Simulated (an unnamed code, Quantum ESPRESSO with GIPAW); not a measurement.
**Solid-state NMR of AlO(OH) by GIPAW**

What would the 1H NMR spectrum of AlO(OH) look like, and which site gives which line?

Method: DFT, PBEsol, plane-wave PAW (pslibrary 1.0.0 recipes), scalar-relativistic, GIPAW; a patched development version of the program, in Quantum ESPRESSO with GIPAW 8.0dev (patched build).

### Step 1. Set-up

Symmetry: Pnnm, No. 58, orthorhombic system. Conventional cell: a = 4.186 Å, b = 4.734 Å, c = 2.863 Å, α = 90.00°, β = 90.00°, γ = 90.00°. Nearest to Al lie 6 O at 1.93 to 1.96 Å. Nearest to O lie 1 H at 1.21 Å and 3 Al at 1.93 to 1.96 Å. Nearest to H lie 2 O at 1.21 Å. Farther neighbours and most contacts between anions are not listed.

Structure file:

```cif
data_structure
_symmetry_space_group_name_H-M 'P 1'
_symmetry_Int_Tables_number 1
_cell_length_a 4.1862
_cell_length_b 4.7342
_cell_length_c 2.8627
_cell_angle_alpha 90.000
_cell_angle_beta 90.000
_cell_angle_gamma 90.000
_cell_volume 56.74
loop_
_atom_site_label
_atom_site_type_symbol
_atom_site_fract_x
_atom_site_fract_y
_atom_site_fract_z
_atom_site_occupancy
Al1 Al 0.00000 0.00000 0.00000 1
Al2 Al 0.50000 0.50000 0.50000 1
O3 O 0.23917 0.35476 0.00000 1
O4 O 0.76083 0.64524 0.00000 1
O5 O 0.26083 0.85476 0.50000 1
O6 O 0.73917 0.14524 0.50000 1
H7 H 0.00000 0.50000 0.00000 1
H8 H 0.50000 0.00000 0.50000 1
```

The cell is a computed entry of the Materials Project; it need not be the form that is stable at ambient conditions.

A relaxation of the atoms beforehand (Quantum ESPRESSO with GIPAW) moved none by more than 0.003 Å.

### Step 2. Ground state

GIPAW is a response on top of the ground state, so the wavefunctions come first. Their errors pass straight into the induced current, hence the tight threshold. No empty states are asked for: the response is solved without them. The mesh has a spacing of 0.38 Å⁻¹ at most. The PAW files were made with ld1.x from the pslibrary 1.0.0 recipes, with GIPAW reconstruction switched on.

The input, scf.in:

```
&control
  calculation = 'scf'
  prefix = 'x'
  outdir = './tmp/'
  pseudo_dir = './'
/
&system
  ibrav = 0
  nat = 8
  ntyp = 3
  ecutwfc = 55
  ecutrho = 330
  nbnd = 16
/
&electrons
  conv_thr = 1.0d-10
  mixing_beta = 0.7
  electron_maxstep = 100
/
ATOMIC_SPECIES
  Al 26.982 Al.pbesol-n-kjpaw_psl.1.0.0-gipaw.UPF
  O 15.999 O.pbesol-n-kjpaw_psl.1.0.0-gipaw.UPF
  H 1.008 H.pbesol-kjpaw_psl.1.0.0-gipaw.UPF
CELL_PARAMETERS angstrom
  4.18624700 0.00000000 0.00000000
  0.00000000 4.73416600 0.00000000
  0.00000000 0.00000000 2.86274600
ATOMIC_POSITIONS crystal
  Al 0.00000000 0.00000000 -0.00000000
  Al 0.50000000 0.50000000 0.50000000
  O 0.23917463 0.35475986 -0.00000000
  O 0.76082537 0.64524014 -0.00000000
  O 0.26082537 0.85475986 0.50000000
  O 0.73917463 0.14524014 0.50000000
  H 0.00000000 0.50000000 0.00000000
  H 0.50000000 0.00000000 0.50000000
K_POINTS automatic
  4 4 6 1 1 1
```

The run is started by

```sh
> mpirun -np 4 pw.x -nk 4 -in scf.in > scf.out
```

What it wrote:

```text
using ibrav=0 with symmetry is DISCOURAGED, use correct ibrav instead

     bravais-lattice index     =            0
     lattice parameter (alat)  =       7.9109  a.u.
     unit-cell volume          =     382.8668 (a.u.)^3
     number of atoms/cell      =            8
     number of atomic types    =            3
     number of electrons       =        32.00
     number of Kohn-Sham states=           16
     kinetic-energy cutoff     =      55.0000  Ry
     charge density cutoff     =     330.0000  Ry
     scf convergence threshold =      1.0E-10
     mixing beta               =       0.7000
     number of iterations used =            8  plain     mixing
     Exchange-correlation= SLA-PW-PSX-PSC
                           (   1   4  10   8   0   0   0)
[...]
Al                3.00    26.98200     Al( 1.00)
     O                 6.00    15.99900     O ( 1.00)
     H                 1.00     1.00800     H ( 1.00)

      8 Sym. Ops., with inversion, found ( 4 have fractional translation)
[...]
number of k points=    12
[...]
Dense  grid:    38829 G-vectors     FFT dimensions: (  48,  54,  32)

     Smooth grid:    21071 G-vectors     FFT dimensions: (  40,  48,  30)

     Check: negative core charge=   -0.000002

     Initial potential from superposition of free atoms

     starting charge      31.9956, renormalised to      32.0000
     Starting wfcs are   26 randomized atomic wfcs

     Self-consistent Calculation

     iteration #  1     ecut=    55.00 Ry     beta= 0.70
     Davidson diagonalization with overlap
     ethr =  1.00E-02,  avg # of iterations =  1.0

     total energy              =    -243.90994153 Ry
     estimated scf accuracy    <       1.34012457 Ry

     iteration #  2     ecut=    55.00 Ry     beta= 0.70
     Davidson diagonalization with overlap
     ethr =  4.19E-03,  avg # of iterations =  4.6

     total energy              =    -244.69623751 Ry
     estimated scf accuracy    <       0.39610535 Ry

     iteration #  3     ecut=    55.00 Ry     beta= 0.70
     Davidson diagonalization with overlap
     ethr =  1.24E-03,  avg # of iterations =  3.0

     total energy              =    -244.68761936 Ry
     estimated scf accuracy    <       0.12089859 Ry

[...]
total energy              =    -244.78256709 Ry
[...]
iteration # 22     ecut=    55.00 Ry     beta= 0.70
     Davidson diagonalization with overlap
     ethr =  4.76E-12,  avg # of iterations = 12.0

     total energy              =    -244.78256708 Ry
     estimated scf accuracy    <       0.00000003 Ry

     iteration # 23     ecut=    55.00 Ry     beta= 0.70
     Davidson diagonalization with overlap
     ethr =  4.76E-12,  avg # of iterations = 15.8

     End of self-consistent calculation
     [one-electron energies left out]

!    total energy              =    -244.78256708 Ry
     total all-electron energy =     -1572.587352 Ry
     estimated scf accuracy    <          4.9E-11 Ry

     The total energy is the sum of the following terms:
     one-electron contribution =     -25.68124779 Ry
     hartree contribution      =      35.55066222 Ry
     xc contribution           =     -36.73827468 Ry
     ewald contribution        =    -113.86435672 Ry
     one-center paw contrib.   =    -104.04935011 Ry

     convergence has been achieved in  23 iterations
[...]
JOB DONE.
```

It took 16 s on 4 MPI ranks of Arm Neoverse V2, shared host; peak memory 0.56 GiB.

It converged in 23 cycles to an estimated accuracy of 5e-11 Ry, on 12 irreducible k-points.

### Step 3. Shieldings

The job finds the current that a weak uniform field induces (applied as a long wave, q_gipaw) and the field that this current makes at each nucleus. On atoms with p or d valence electrons much of the paramagnetic part arises close to the nucleus, where the PAW partial waves rebuild the true states. pawproj makes the reconstruction use the PAW data sets' own projectors.

The input, nmr.in:

```
&inputgipaw
  job = 'nmr'
  prefix = 'x'
  tmp_dir = './tmp/'
  restart_mode = 'from_scratch'
  verbosity = 'low'
  q_gipaw = 0.01
  spline_ps = .true.
  conv_threshold = 1.0d-11
  use_nmr_macroscopic_shape = .false.
  pawproj(1) = .true.
  pawproj(2) = .true.
  pawproj(3) = .true.
/
```

The run is started by

```sh
> mpirun -np 4 gipaw.x -in nmr.in > nmr.out
```

What it wrote:

```text
[banner, memory and clock lines left out]
[a note of our patched build left out]

     Parallelizing q-star over 1 images

     IMPORTANT: XC functional enforced from input :
     Exchange-correlation= PBESOL
                           (   1   4  10   8   0   0   0)
     Any further DFT definition will be discarded
     Please, verify this is what you really want

     Check: negative core charge=   -0.000002
[...]
projs nearly linearly dependent: l=0  n1,n2= 1, 2  s=  0.99970544
[...]
alpha_pv=     38.6497 eV

     spline_ps is .false., expect some extrapolation errors

     q-space interpolation up to    66.00 Rydberg

     GIPAW job: nmr
     NMR macroscopic correction: no
[...]
Computing the magnetic susceptibility     isolve=0    ethr=  0.1000E-10
     Starting from scratch
     k-point #    1 of    12      pool #  1    cpu time:       0.7
[...]
End of magnetic susceptibility calculation

     f-sum rule (1st term):
           -30.0336          0.0000          0.0000
             0.0000        -30.0228          0.0000
             0.0000          0.0000        -30.0050

     f-sum rule (2nd term):
            -0.6462          0.0000          0.0000
             0.0000         -0.6603          0.0000
             0.0000          0.0000         -0.6689

     f-sum rule (should be   -30.6822):
           -30.6798          0.0000          0.0000
             0.0000        -30.6831          0.0000
             0.0000          0.0000        -30.6738

[... susceptibilities left out ...]
     Contributions to the NMR chemical shifts: -------------------------------

     Macroscopic shape contribution in ppm:                    0.00
             0.0000          0.0000          0.0000
             0.0000          0.0000          0.0000
             0.0000          0.0000          0.0000

     Core contribution in ppm:

     Atom  1  Al  pos: (  0.000000  0.000000  0.000000)  core sigma:         765.91
     Atom  2  Al  pos: (  0.500000  0.565443  0.341923)  core sigma:         765.91
     Atom  3  O   pos: (  0.239175  0.401193  0.000000)  core sigma:         270.50
     Atom  4  O   pos: (  0.760825  0.729693  0.000000)  core sigma:         270.50
     Atom  5  O   pos: (  0.260825  0.966636  0.341923)  core sigma:         270.50
     Atom  6  O   pos: (  0.739175  0.164250  0.341923)  core sigma:         270.50
     Atom  7  H   pos: (  0.000000  0.565443  0.000000)  core sigma:           0.00
     Atom  8  H   pos: (  0.500000  0.000000  0.341923)  core sigma:           0.00

     Bare contribution in ppm:

     Atom  1  Al  pos: (  0.000000  0.000000  0.000000)  bare sigma:         -20.54
[...]
Atom  2  Al  pos: (  0.500000  0.565443  0.341923)  bare sigma:         -20.54
[...]
Atom  3  O   pos: (  0.239175  0.401193  0.000000)  bare sigma:          42.39
[...]
Atom  4  O   pos: (  0.760825  0.729693  0.000000)  bare sigma:          42.39
[...]
Atom  5  O   pos: (  0.260825  0.966636  0.341923)  bare sigma:          42.39
[...]
Atom  6  O   pos: (  0.739175  0.164250  0.341923)  bare sigma:          42.39
[...]
Atom  7  H   pos: (  0.000000  0.565443  0.000000)  bare sigma:           1.26
[...]
Atom  8  H   pos: (  0.500000  0.000000  0.341923)  bare sigma:           1.26
[...]
Diamagnetic contribution in ppm:

     Atom  1  Al  pos: (  0.000000  0.000000  0.000000)  dia sigma:           2.09
[...]
Atom  2  Al  pos: (  0.500000  0.565443  0.341923)  dia sigma:           2.09
[...]
Atom  3  O   pos: (  0.239175  0.401193  0.000000)  dia sigma:          18.05
[...]
Atom  4  O   pos: (  0.760825  0.729693  0.000000)  dia sigma:          18.05
[...]
Atom  5  O   pos: (  0.260825  0.966636  0.341923)  dia sigma:          18.05
[...]
Atom  6  O   pos: (  0.739175  0.164250  0.341923)  dia sigma:          18.05
[...]
Atom  7  H   pos: (  0.000000  0.565443  0.000000)  dia sigma:           0.75
[...]
Atom  8  H   pos: (  0.500000  0.000000  0.341923)  dia sigma:           0.75
[...]
Paramagnetic contribution in ppm:

     Atom  1  Al  pos: (  0.000000  0.000000  0.000000)  para sigma:        -213.96
[...]
Atom  2  Al  pos: (  0.500000  0.565443  0.341923)  para sigma:        -213.96
[...]
Atom  3  O   pos: (  0.239175  0.401193  0.000000)  para sigma:          32.81
[...]
Atom  4  O   pos: (  0.760825  0.729693  0.000000)  para sigma:          32.81
[...]
Atom  5  O   pos: (  0.260825  0.966636  0.341923)  para sigma:          32.81
[...]
Atom  6  O   pos: (  0.739175  0.164250  0.341923)  para sigma:          32.81
[...]
Atom  7  H   pos: (  0.000000  0.565443  0.000000)  para sigma:           0.00
[...]
Atom  8  H   pos: (  0.500000  0.000000  0.341923)  para sigma:           0.00
[...]
Paramagnetic US occ-occ contribution in ppm:

     Atom  1  Al  pos: (  0.000000  0.000000  0.000000)  para_oo sigma:          -0.76
[...]
Atom  2  Al  pos: (  0.500000  0.565443  0.341923)  para_oo sigma:          -0.76
[...]
Atom  3  O   pos: (  0.239175  0.401193  0.000000)  para_oo sigma:          -0.68
[...]
Atom  4  O   pos: (  0.760825  0.729693  0.000000)  para_oo sigma:          -0.68
[...]
Atom  5  O   pos: (  0.260825  0.966636  0.341923)  para_oo sigma:          -0.68
[...]
Atom  6  O   pos: (  0.739175  0.164250  0.341923)  para_oo sigma:          -0.68
[...]
Atom  7  H   pos: (  0.000000  0.565443  0.000000)  para_oo sigma:           0.00
[...]
Atom  8  H   pos: (  0.500000  0.000000  0.341923)  para_oo sigma:           0.00
[...]
Paramagnetic US L_R Q_R contribution in ppm:

     Atom  1  Al  pos: (  0.000000  0.000000  0.000000)  para_lq sigma:          -0.00
[...]
Atom  2  Al  pos: (  0.500000  0.565443  0.341923)  para_lq sigma:          -0.00
[...]
Atom  3  O   pos: (  0.239175  0.401193  0.000000)  para_lq sigma:        -203.77
[...]
Atom  4  O   pos: (  0.760825  0.729693  0.000000)  para_lq sigma:        -203.77
[...]
Atom  5  O   pos: (  0.260825  0.966636  0.341923)  para_lq sigma:        -203.77
[...]
Atom  6  O   pos: (  0.739175  0.164250  0.341923)  para_lq sigma:        -203.77
[...]
Atom  7  H   pos: (  0.000000  0.565443  0.000000)  para_lq sigma:           0.00
[...]
Atom  8  H   pos: (  0.500000  0.000000  0.341923)  para_lq sigma:           0.00
[...]
Total NMR chemical shifts in ppm: ---------------------------------------
     (adopting the Simpson convention for anisotropy and asymmetry)-----------

     Atom  1  Al  pos: (  0.000000  0.000000  0.000000)  Total sigma:         532.75
           529.8114          0.1482          0.0000
            -2.5967        531.4092         -0.0000
             0.0000         -0.0000        537.0161

     Al      1    anisotropy:      6.41    eta:    0.6846
[...]
Atom  2  Al  pos: (  0.500000  0.565443  0.341923)  Total sigma:         532.75
[... its tensor is left out ...]
     Atom  3  O   pos: (  0.239175  0.401193  0.000000)  Total sigma:         159.31
           168.1266         -9.9603          0.0000
           -11.0333        156.0249          0.0000
             0.0000         -0.0000        153.7787

     O       3    anisotropy:     22.32    eta:    0.2566
[...]
Atom  4  O   pos: (  0.760825  0.729693  0.000000)  Total sigma:         159.31
[... its tensor is left out ...]
     Atom  5  O   pos: (  0.260825  0.966636  0.341923)  Total sigma:         159.31
[... its tensor is left out ...]
     Atom  6  O   pos: (  0.739175  0.164250  0.341923)  Total sigma:         159.31
[... its tensor is left out ...]
     Atom  7  H   pos: (  0.000000  0.565443  0.000000)  Total sigma:           2.01
            16.5500        -18.7017          0.0000
           -18.8656          1.8414         -0.0000
             0.0000         -0.0000        -12.3552

     H       7    anisotropy:     41.03    eta:    0.0504
[...]
Atom  8  H   pos: (  0.500000  0.000000  0.341923)  Total sigma:           2.01
[... its tensor is left out ...]
```

It took 68 s on 4 MPI ranks; peak memory 0.31 GiB; 4.5 min of CPU time.

The f-sum rule is met to 0.0084 of 30.7 (0.03 %). Converged shieldings require that this miss be small, but a small miss does not prove them.

From the symmetric part of each tensor, with principal values σ11 ≤ σ22 ≤ σ33: σ_iso is their mean, the span is σ33 − σ11 and the skew 3(σ_iso − σ22)/span. (gipaw.x prints an anisotropy in another convention.)

| site | atom no. | atoms in cell | σ_iso (ppm) | span (ppm) | skew |
| --- | --- | --- | --- | --- | --- |
| Al | 1 | 2 | 532.7 | 7.9 | 0.26 |
| O | 3 | 4 | 159.3 | 24.2 | 0.68 |
| H | 7 | 2 | 2.01 | 41.72 | 0.93 |

The macroscopic shape term is switched off. For a spherical sample the valence susceptibility of this run would add about 10 ppm to every site, a rough estimate, since the susceptibility converges slowly and lacks part of the PAW terms. Differences within the crystal don't depend on it, but shieldings of different compounds can't be compared to better than a few ppm without it.

In this run the largest span is that of H (site symmetry 2/m), with principal values -12.36, -10.98 and 29.37 ppm. On O the most shielded direction lies 4° off its short bond to H: a field along the bond can't mix the bonding orbital with those across it, so the paramagnetic term is smallest there.

How the isotropic values are made up (ppm). The core part is that of the free atom's core; bare is the current of the smooth valence states; the last two are what the PAW spheres add to the diamagnetic and the paramagnetic current:

| site | core | bare | reconstruction, dia | reconstruction, para |
| --- | --- | --- | --- | --- |
| Al | 765.9 | -20.5 | 2.1 | -214.7 |
| O | 270.5 | 42.4 | 18.0 | -171.6 |
| H | 0.0 | 1.3 | 0.7 | 0.0 |

(Continued in part 2 of 2.)

[Banner, clock, file and message-heading lines were taken out of the pw.x and gipaw.x logs.]

[Logs are printed without paths, hosts, clocks, repeated set-up lines and the standing remarks that a program may print on its own settings, such as how far it seeks lower states.]

[Hosts, paths, dates, database ids (printed as entryN), source tags and the programs' standing remarks are cut or masked in the printed files.]

[Where no reference line passes its bar on scatter, no shift is given, so a measured shift of this compound may stand uncompared.]
